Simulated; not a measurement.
# Magnetic state of CoPdO2 from several starts

Aim: find out whether CoPdO2 carries moments, and which collinear order costs least.

Program: an electronic-structure code. Level of theory: PBEsol; plane-wave spin-polarised DFT, collinear, default PAW files, self-consistent single point. Results are calculated unless marked as measured.

## Step 1: The structure

Symmetry: R-3m, No. 166, trigonal system. Conventional cell: a = 2.845 Å, b = 2.845 Å, c = 17.880 Å, α = 90.00°, β = 90.00°, γ = 120.00°. Nearest to Co lie 6 O at 1.91 Å. Nearest to Pd lie 2 O at 2.01 Å. Nearest to O lie 3 Co at 1.91 Å and 1 Pd at 2.01 Å. Farther neighbours and most contacts between anions are not listed.

## Step 2: Order 1, typed as ferro +

The first start has every moment pointing the same way.

input.yaml

```yaml
crystal:
  lattice:
    - [1.4224995077, 0.8212804737, 5.96]
    - [-1.4224995077, 0.8212804737, 5.96]
    - [0.0, -1.6425609474, 5.96]
  atoms:
    - { symbol: Co, position: [0.5, 0.5, 0.5], spin: 3.0 }
    - { symbol: Pd, position: [0.0, 0.0, 0.0] }
    - { symbol: O, position: [0.11215, 0.11215, 0.11215] }
    - { symbol: O, position: [0.88785, 0.88785, 0.88785] }
magnetization:
  spin_polarized: true
kpoints:
  mp_grid: { grid: [10, 10, 10] }
hamiltonian:
  xc: pbesol
scf:
  occupations: { method: fermi_dirac, width: 0.1 }
  lower_state_search: "off"
checkpoint:
  write: ground.run
  compress: false
  write_wavefunctions: false
  write_every: 100000
```

Command:

```console
$ dft run input.yaml --threads 2 --pin off --max-ram 5120MiB --backend cpu --events-out ev --progress --plain --runs-dir out
```

Numbers of over 12 decimals in the logs are rounded to 6 here.

Output:

```text
basis.fft_grid_basis auto: the FFT boxes are laid along the combinations [[1, 0, -1], [0, 1, -1], [0, 0, 1]] of the cell's own vectors, 2.845, 2.845 and 6.182 Å long. The dense box has 20×20×45 points. Along the cell's own vectors, as sized, it would have 45×45×45, 5.06 times as many. Of the 12 symmetry operations that the crystal satisfies within crystal.symmetry.tolerance (time reversal apart; of a slab, those that [...]
Engine: dft, aarch64-unknown-linux-gnu
Pseudopotentials: kind: paw
Pseudopotential: Co, paw, valence charge 17, recommended cutoff 420 eV (normal), Co.paw
Pseudopotential: Pd, paw, valence charge 18, recommended cutoff 420 eV (normal), Pd.paw
Pseudopotential: O, paw, valence charge 6, recommended cutoff 420 eV (normal), O.paw
Functional definition: PBEsol
  exchange = pbesol_x
  correlation = pbesol_c
Crystal: 4 atoms, lattice volume = 41.777 Å³
Basis set: ecut = 420 eV, 829 PW (Γ), FFT grids on a1−a3, a2−a3, a3
Bands: 30, of which v1, the nominal top of the filled ones, is band 24 counted from 1 (23 counted from 0)
Symmetry: 12 space group operations
Space group: R-3m (ITA 166), of the structure as read, at distance tolerance 3.5e-5 Å
Magnetic group: BNS 166.97 (UNI 1327), of the structure as read, at distance tolerance 3.5e-5 Å
k-points: 116 of 1000
Non-local potential: Co, projectors of the file, l = 0: 3, l = 1: 2, l = 2: 3, l = 3: 1
Non-local potential: Pd, projectors of the file, l = 0: 2, l = 1: 2, l = 2: 2, l = 3: 1
Non-local potential: O, projectors of the file, l = 0: 2, l = 1: 2, l = 2: 1
PAW form: soft (Blöchl's): semilocal exchange-correlation on the pseudo side does not see the compensation charge
PAW frozen core: Co, regenerated for the run's functional, and the local potential with it (the file was generated under x = pbe(κ = 0.804, μ = 0.219515), c = pbe(β = 0.066725))
PAW frozen core: Pd, regenerated for the run's functional, and the local potential with it (the file was generated under x = pbe(κ = 0.804, μ = 0.219515), c = pbe(β = 0.066725))
PAW frozen core: O, regenerated for the run's functional, and the local potential with it (the file was generated under x = pbe(κ = 0.804, μ = 0.219515), c = pbe(β = 0.066725))
PAW one-centre angular grid: Co, 590 points (default); XC on 64 Gauss nodes
PAW one-centre angular grid: Pd, 590 points (default); XC on 64 Gauss nodes
PAW one-centre angular grid: O, 110 points (default); XC on 64 Gauss nodes
Initial density: superposition of atomic densities (chi_scale 0.1, normalization cell, long waves kept (reshape's long-wave potential 0.32 eV rms))
Starting moments: Σ|m| = 3 μB on 1 of 4 sites
Initial wavefunctions: pseudopotential atomic-orbital guess
Functional: x = pbesol(κ = 0.804, μ = 0.123457), c = pbesol(β = 0.046)
SCF iter   1: F=—  HF=-13126.844084 eV  |F-HF|=—  |Δ(HF+E_count)|=         —  Δρ=4.15e-1 (↑1.46e-1 ↓4.15e-1)  dr2=1.70e2  dr2_m=1.13e1  M=0.576 μB ∫|m|=0.835 μB  β_m=0.30  ethr=3.10e-3  ⟨swp⟩=5.5  Hψ=25379  notcnv=0
preconditioner: auto → Kerker (q_TF=auto, 2.782 Å⁻¹)  [metal: Δε(μ)=0.005 eV  Ē_g=12.225 eV  σ=0.100 eV  W_gap=0.01  n_scr=16 (ndim 8)  ℏωp=32.0 eV  f_vac=0.000  D(μ)=2.77/eV (n_scr^D=30)]
spin=Collinear: Kerker preconditioning applied to the charge; magnetization (m = ρ↑ − ρ↓) channel mixes plain (no charge-response kernel on spin).
SCF iter   2: F=—  HF=-13123.861857 eV  |F-HF|=—  |Δ(HF+E_count)|=    2.98e0  Δρ=2.30e-1 (↑2.30e-1 ↓1.64e-1)  dr2=5.18e1  dr2_m=5.14e-1  M=2.353 μB ∫|m|=2.388 μB  β_m=0.30  ethr=3.10e-3  ⟨swp⟩=3.7  Hψ=18233  notcnv=0  defer=6
SCF iter   3: F=—  HF=-13119.258972 eV  |F-HF|=—  |Δ(HF+E_count)|=    4.60e0  Δρ=1.22e-1 (↑1.22e-1 ↓6.71e-2)  dr2=3.14e0  dr2_m=2.63e0  M=1.533 μB ∫|m|=1.685 μB  β_m=0.30  ethr=3.10e-3  ⟨swp⟩=2.9  Hψ=16402  notcnv=0
SCF iter   4: F=—  HF=-13118.967900 eV  |F-HF|=—  |Δ(HF+E_count)|=   2.91e-1  Δρ=9.52e-2 (↑9.52e-2 ↓8.31e-2)  dr2=4.56e-1  dr2_m=2.77e0  M=1.499 μB ∫|m|=1.669 μB  β_m=0.30  ethr=3.10e-3  ⟨swp⟩=2.0  Hψ=10017  notcnv=0  defer=3
SCF iter   5: F=—  HF=-13119.183942 eV  |F-HF|=—  |Δ(HF+E_count)|=   2.16e-1  Δρ=6.90e-2 (↑6.17e-2 ↓6.90e-2)  dr2=7.65e-1  dr2_m=1.50e0  M=1.420 μB ∫|m|=1.622 μB  β_m=0.30  ethr=9.70e-4  ⟨swp⟩=2.6  Hψ=15065  notcnv=0
SCF iter   6: F=—  HF=-13119.228094 eV  |F-HF|=—  |Δ(HF+E_count)|=   4.42e-2  Δρ=7.16e-2 (↑6.45e-2 ↓7.16e-2)  dr2=5.06e-2  dr2_m=1.76e0  M=1.094 μB ∫|m|=1.332 μB  β_m=0.30  ethr=9.70e-4  ⟨swp⟩=2.3  Hψ=10500  notcnv=0
Mixer restart at iter 6: flushing history
spin-set hold released at iteration 6 (the charge has settled, or the pull on large starting moments outlasts its swing): the magnetisation degrees of freedom join the quasi-Newton model from the next iteration; the mixer history was flushed
SCF iter   7: F=—  HF=-13119.344278 eV  |F-HF|=—  |Δ(HF+E_count)|=   1.16e-1  Δρ=6.75e-2 (↑6.75e-2 ↓5.82e-2)  dr2=4.93e-2  dr2_m=1.50e0  M=0.909 μB ∫|m|=1.166 μB  β_m=0.65  ethr=1.08e-4  ⟨swp⟩=2.0  Hψ=9577  notcnv=0
SCF iter   8: F=—  HF=-13119.979113 eV  |F-HF|=—  |Δ(HF+E_count)|=   6.35e-1  Δρ=9.92e-2 (↑2.40e-2 ↓9.92e-2)  dr2=6.06e0  dr2_m=7.61e-1  M=0.314 μB ∫|m|=0.595 μB  β_m=0.17  ethr=1.05e-4  ⟨swp⟩=2.5  Hψ=15183  notcnv=0  recentre
SCF iter   9: F=—  HF=-13119.587593 eV  |F-HF|=—  |Δ(HF+E_count)|=   3.92e-1  Δρ=6.42e-2 (↑4.71e-2 ↓6.42e-2)  dr2=2.23e-1  dr2_m=1.17e0  M=0.385 μB ∫|m|=0.683 μB  β_m=0.06  ethr=1.05e-4  ⟨swp⟩=2.0  Hψ=15139  notcnv=0
[...]
SCF iter  17: F=—  HF=-13119.813001 eV  |F-HF|=—  |Δ(HF+E_count)|=   5.24e-4  Δρ=4.60e-3 (↑4.60e-3 ↓3.00e-3)  dr2=2.68e-3  dr2_m=5.33e-3  M=-0.013 μB ∫|m|=0.031 μB  β_m=0.54  ethr=1.91e-5  ⟨swp⟩=1.0  Hψ=7256  notcnv=0
SCF iter  18: F=—  HF=-13119.813586 eV  |F-HF|=—  |Δ(HF+E_count)|=   5.85e-4  Δρ=1.07e-3 (↑1.07e-3 ↓8.20e-4)  dr2=1.24e-4  dr2_m=3.19e-4  M=-0.003 μB ∫|m|=0.010 μB  β_m=0.69  ethr=5.71e-6  ⟨swp⟩=1.3  Hψ=7079  notcnv=0
SCF iter  19: F=—  HF=-13119.813620 eV  |F-HF|=—  |Δ(HF+E_count)|=   3.40e-5  Δρ=7.29e-4 (↑7.29e-4 ↓3.70e-4)  dr2=1.14e-4  dr2_m=1.07e-4  M=0.003 μB ∫|m|=0.004 μB  β_m=0.84  ethr=2.65e-7  ⟨swp⟩=2.0  Hψ=9815  notcnv=0
SCF iter  20: F=—  HF=-13119.813637 eV  |F-HF|=—  |Δ(HF+E_count)|=   1.65e-5  Δρ=9.86e-5 (↑9.86e-5 ↓9.14e-5)  dr2=8.42e-7  dr2_m=3.22e-6  M=0.001 μB ∫|m|=0.001 μB  β_m=0.92  ethr=2.43e-7  ⟨swp⟩=1.5  Hψ=7192  notcnv=0
SCF iter  21: F=—  HF=-13119.813638 eV  |F-HF|=—  |Δ(HF+E_count)|=   1.60e-6  Δρ=2.68e-5 (↑2.20e-5 ↓2.68e-5)  dr2=7.32e-8  dr2_m=2.16e-7  M=0.000 μB ∫|m|=0.000 μB  β_m=0.96  ethr=2.13e-10  ⟨swp⟩=1.8  Hψ=19219  notcnv=0
iter 22 did not close the SCF: its close was put off for a magnetic moment that had not settled (scf_convergence_deferred on its scf_iter line)
SCF iter  22: F=-13119.813638 eV  HF=-13119.813638 eV  |F-HF|=4.54e-8  |Δ(HF+E_count)|=   6.17e-8  Δρ=7.75e-6 (↑7.75e-6 ↓7.37e-6)  dr2=5.64e-8  dr2_m=3.94e-9  M=0.000 μB ∫|m|=0.000 μB  β_m=0.89  ethr=1.56e-10  ⟨swp⟩=2.0  Hψ=13371  notcnv=0
iter 23 did not close the SCF: its close was put off for a magnetic moment that had not settled (scf_convergence_deferred on its scf_iter line)
SCF iter  23: F=-13119.813638 eV  HF=-13119.813638 eV  |F-HF|=9.14e-9  |Δ(HF+E_count)|=   2.79e-9  Δρ=2.89e-6 (↑2.34e-6 ↓2.89e-6)  dr2=1.10e-8  dr2_m=2.24e-10  M=0.000 μB ∫|m|=0.000 μB  β_m=0.95  ethr=1.20e-10  ⟨swp⟩=1.0  Hψ=14853  notcnv=0
SCF iter  24: F=-13119.813638 eV  HF=-13119.813638 eV  |F-HF|=8.04e-10  |Δ(HF+E_count)|=  3.86e-10  Δρ=7.97e-7 (↑6.52e-7 ↓7.97e-7)  dr2=9.40e-10  dr2_m=2.77e-11  M=0.000 μB ∫|m|=0.000 μB  ethr=2.34e-11  ⟨swp⟩=1.0  Hψ=14848  notcnv=0
WARN: the starting moments were not kept: the SCF closed with an absolute magnetisation of 7.0e-6 μB, where they sum to 3 μB in size (1 site). That is at most 0.1 of that sum. Measured as dr2_m measures the in/out step, that magnetisation stands 2.8e-11 eV from none, at or under the dr2_threshold of 1.0e-7 eV: it is no larger than a step whose dr2_m would equal this threshold. The system may hold no moment; this SCF  [...]
SCF 1 converged in 24 iterations: F = -13119.813638 eV  dr2 = 9.40e-10
  greatest PAW one-centre occupation: 1.000 electrons in one spin orbital (limit 2), on the Co atom at site 0 (counted from 0), in its partial waves of l = 1
SCF converged after 24 iterations
Magnetization: 0.0000 μB (23.5000 up, 23.5000 down)
Absolute magnetization: 0.0000 μB (∫|ρ↑−ρ↓|, with the PAW one-centre terms)
Spin contamination: 0.0000 ħ² per cell (⟨S²⟩ above its minimum at these occupations)
Per-site moments (μB) at R_I (Å): [(2.4447467810118223e-6, 0.787881), (1.8534005681122971e-6, 0.827162), (-7.274227090218438e-7, 0.787881), (-7.2742270903498e-7, 0.787881)]
Free energy (F): -13119.813638 eV
Harris-Foulkes:  -13119.813638 eV  (|F-HF|=8.04e-10)
Internal energy: -13119.764490 eV  (E = F + TS)
E sigma→0 (E₀):  -13119.789064 eV
Entropy (-TS):   -0.049148 eV (-12.287 meV/atom)
Fermi energy:    14.377037 eV
--- Per-component energies (eV) ---
  E_band       = -508.815975
  E_kinetic    = 1309.921387
  E_local      = -6051.434107  (includes V_loc(G=0)·N_el)
  E_nonlocal   = 772.640506
  E_hartree    = 2470.040409
  E_xc         = -468.208065
  E_vxc        = -598.910335  (∫ρ·V_xc dr)
  E_paw        = -5468.612923  (= ΣΔE_a)
  E_vpaw       = -881.118110  (= ΣTr[D̂ρ^β])
  E_aug_tail   = 0.004914  (compensation charges beyond the density's cutoff)
  E_ewald      = -5684.678129
  E_core_change = 0.561519  (= ΣΔE_core)
  E_smearing   = -0.049148  (= −TS)
  E_closure    = 0.000000  (closes the sum)
  Σ components = -13119.813638   (vs F -13119.813638, Δ=0.00e0)
```

Wall time 17 s (2 threads of Arm Neoverse V1, shared host); peak memory 0.46 GiB.

The column dr2 measures how far the density is from self-consistency, as an energy; F and HF (Harris–Foulkes) agree once it is small.

The site moment vanishes on all atoms.

The run ends non-magnetic by the rule used here (no moment over 0.15 μB; the largest is 0.000).

## Step 3: Start 2: antiferro q=(0,1/2,1/2) +−

Wavevectors q are in fractions of the reciprocal vectors of the first cell as typed.

Now an order with opposed moments, at the same cutoff and smearing.

The cell is doubled to 8 atoms to hold this order.

input.yaml, the sections that differ from step 2:

```yaml
crystal:
  lattice:
    - [1.4224995077, 0.8212804737, 5.96]
    - [-2.8449990154, 1.6425609474, 11.92]
    - [-1.4224995077, -0.8212804737, 11.92]
  atoms:
    - { symbol: Co, position: [0.5, 0.0, 0.5], spin: 3.0 }
    - { symbol: Co, position: [0.5, 0.5, 0.5], spin: -3.0 }
    - { symbol: Pd, position: [0.0, 0.0, 0.0] }
    - { symbol: Pd, position: [0.0, 0.5, 0.0] }
    - { symbol: O, position: [0.11215, 0.0, 0.11215] }
    - { symbol: O, position: [0.11215, 0.5, 0.11215] }
    - { symbol: O, position: [0.88785, 0.0, 0.88785] }
    - { symbol: O, position: [0.88785, 0.5, 0.88785] }
kpoints:
  mp_grid: { grid: [10, 5, 10] }
# magnetization, hamiltonian, scf, checkpoint: as in step 2
```

Output:

```text
[...]
Crystal: 8 atoms, lattice volume = 83.555 Å³
Basis set: ecut = 420 eV, 1647 PW (Γ), FFT grids on a1, a2−a3, −2a1+a3
Bands: 60, of which v1, the nominal top of the filled ones, is band 47 counted from 1 (46 counted from 0)
Symmetry: 4 space group operations
[...]
k-points: 156 of 500
[...]
Starting moments: Σ|m| = 6 μB on 2 of 8 sites
Starting magnetic order: antiferromagnet; a translation exchanges its spin sublattices: spin-degenerate at every k-point
[...]
SCF iter   1: F=—  HF=-26253.685078 eV  |F-HF|=—  |Δ(HF+E_count)|=         —  Δρ=3.10e-1 (↑3.10e-1 ↓3.10e-1)  dr2=3.37e2  dr2_m=2.25e1  M=0.000 μB ∫|m|=1.398 μB  β_m=0.30  ethr=3.10e-3  ⟨swp⟩=5.3  Hψ=32379  notcnv=0  defer=87
[...]
SCF iter  19: F=-26239.627260 eV  HF=-26239.627260 eV  |F-HF|=4.39e-9  |Δ(HF+E_count)|=   2.23e-9  Δρ=1.30e-6 (↑1.30e-6 ↓1.30e-6)  dr2=4.90e-9  dr2_m=7.22e-11  M=0.000 μB ∫|m|=0.000 μB  ethr=3.30e-12  ⟨swp⟩=1.0  Hψ=23378  notcnv=0
[...]
SCF 1 converged in 19 iterations: F = -26239.627260 eV  dr2 = 4.90e-9
[...]
SCF converged after 19 iterations
Magnetization: 0.0000 μB (47.0000 up, 47.0000 down)
Absolute magnetization: 0.0000 μB (∫|ρ↑−ρ↓|, with the PAW one-centre terms)
[...]
Per-site moments (μB) at R_I (Å): [(-7.880830936463636e-7, 0.787881), (7.880830936463631e-7, 0.787881), (7.074710108442764e-8, 0.827162), (-7.074710108442768e-8, 0.827162), (-3.3442314425470844e-7, 0.787881), (3.344231442547083e-7, 0.787881), (-3.3442314425670283e-7, 0.787881), (3.3442314425670294e-7, 0.787881)]
Free energy (F): -26239.627260 eV
[...]
Internal energy: -26239.528964 eV  (E = F + TS)
E sigma→0 (E₀):  -26239.578112 eV
Entropy (-TS):   -0.098296 eV (-12.287 meV/atom)
Fermi energy:    14.377033 eV
[...]
```

The job ended after 38 s (2 threads; peak memory 1 GiB; 74 s of CPU time).

The site moment vanishes on all atoms.

The run ends non-magnetic by the rule used here (no moment over 0.15 μB; the largest is 0.000).

## Step 4: Outcome

| Property | Result |
| --- | --- |
| lowest state found | non-magnetic |
| starts that kept a moment | 0 of 2 |

None of the 2 starts keeps a moment, so these runs find no magnetism at this level; orders in larger cells may still exist. The runs' energies spread over 0.0021 meV an atom.

To bear in mind: Only free energies at a smearing of 0.1 eV are compared; with states at the Fermi level the differences shift at zero width. Only 1 distinct end states were reached, which is no proof of the ground state: further patterns and wavevectors are not in the ranking. The cell is a database entry; whether it is the phase that this substance takes at low temperature was not checked, so the results belong to this structure alone. The program's own search for lower states was off in the run that this rests on. This state has no gap, for one spin at least. Whether the real crystal is a metal was not checked: correlation or a distortion that this level or cell lacks can open a gap in such compounds.

[Logs and program files are shortened in this print: banners, set-up blocks, solver, clock and traceback lines can be left out without a mark of their own.]

[Logs are printed without paths, hosts, clocks, repeated set-up lines and the standing remarks that a program may print on its own settings, such as how far it seeks lower states.]

[Hosts, paths, dates, database ids (printed as entryN), source tags and the programs' standing remarks are cut or masked in the printed files.]

[Where a cell is said to come from a database of computed structures, the database is the Materials Project.]
